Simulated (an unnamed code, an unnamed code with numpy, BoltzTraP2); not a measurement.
# GaAs: |S| of holes against n = N_ionised, fitted and tested on a withheld row

System: GaAs, 2 Ga and 2 As in the cell, space group P6_3mc. Cell as run: a = 3.948, b = 3.948, c = 6.512 Å, angles 90.0, 90.0, 120.0°, 4 atoms. From the study “GaAs: polar coupling, polarons and model mobilities”.

Method: DFT LDA, scalar-relativistic, plane waves, PAW (unnamed code). Settings shared by all rows: cutoff 420 eV. The relaxation-time mobilities include in-scattering, computed again from the inputs after a first pass without it. The continuum model cannot tell whether a carrier traps itself on a few atoms, as holes do in many halides and oxides. Two models stand side by side: the polaron model dresses the carrier and counts polar modes alone, while the relaxation-time model keeps the bare mass and adds acoustic and impurity scattering, so their mobilities need not agree. Hellwarth's formula also reads low where kT is well under the phonon energy, by about 3kT/2ħω. These are closed-form models on parabolic, isotropic bands, good for trends.

Parabolic valleys; elastic rates added, polar scattering with in-scattering (Rode's ladder).

The table, with one value held back:

```tsv
n = N_ionised (cm⁻³)	|S| of holes (μV/K)
1.000e15	?
1.000e16	844
1.000e17	658
1.000e18	490
1.000e19	315
1.000e20	136
```

Q: What |S| of holes should the row at n = N_ionised = 1.000e15 cm⁻³ hold? Fit a suitable law to the other rows.

**Law.** For a non-degenerate semiconductor the Seebeck coefficient moves by (k/e) ln 10 = 198 μV/K for each decade of carriers, a straight line in log10 n. Only rows with |S| over 200 μV/K (a picked bound, near the onset of degeneracy) and past any maximum of |S| are used. In symbols, S = c0 + c1 log10 n, with |S| of holes in μV/K.

**Fit.** Least squares on 4 rows: the means are 17.5 for log10 n and 576.75 for the value; the sums about the means are Sxx = 5 and Sxy = -877.5. So c1 = Sxy/Sxx = -175.5 and c0 = 576.75 − c1 × 17.5 = 3648.

```tsv
n = N_ionised (cm⁻³)	log10 n	computed	fit	computed − fit
1.000e16	16	844	840.0	4.0
1.000e17	17	658	664.5	-6.5
1.000e18	18	490	489.0	1.0
1.000e19	19	315	313.5	1.5
```

The slope is -176 μV/K a decade, 88 % of the non-degenerate 198.

**Prediction.** At n = N_ionised = 1.000e15 cm⁻³, log10 n = 15, so the law predicts 1015.5 μV/K. The computed value is 1039 μV/K, 23.5 above the prediction (2.3 % of it). The row lies beyond the fitted rows, so this is an extrapolation. The miss is 6 times the rms residual of the fit, 3.9.

So the prediction fails: the law follows the fitted rows but not this one.

Measured cost of this study's runs, whether or not they are used above (LDA, GaAs, 4 atoms), all on 2 threads of Intel Xeon Platinum 8259CL at 2.50GHz (Skylake/Cascade Lake), shared host:

| program | run | k-mesh | cutoff | dense mesh | runs | wall time |
| --- | --- | --- | --- | --- | --- | --- |
| unnamed code | SCF | 6×6×4 | 420 eV | – | 1 | 2.2 s |
| unnamed code | cell relaxation | 12×12×6 | 420 eV | – | 2 | 32 s each |
| unnamed code | SCF | 12×12×6 | 420 eV | – | 1 | 13 s |
| unnamed code | SCF, dense-mesh levels and bands, from a saved state | 12×12×6 | 420 eV | 18×18×10 | 1 | 26 s |
| unnamed code | SCF and states at listed k-points, from a saved state | 12×12×6 | 420 eV | – | 3 | 8.5 to 25 s each |
| BoltzTraP2 | BoltzTraP2 interpolation and integration | – | – | 18×18×10 | 1 | 6.9 s |
| unnamed code | relaxation of atoms and states at listed k-points | 9×9×4 | 420 eV | – | 6 | 9.2 to 26 s each |
| unnamed code | DFPT phonons | 12×12×6 | 420 eV | – | 1 | 6.8 min |

[Launcher and loader lines and one remark on files are left out of these logs.]

[Logs are printed without paths, hosts, clocks, repeated set-up lines and the standing remarks that a program may print on its own settings, such as how far it seeks lower states.]

[Hosts, paths, dates, database ids (printed as entryN), source tags and the programs' standing remarks are cut or masked in the printed files.]
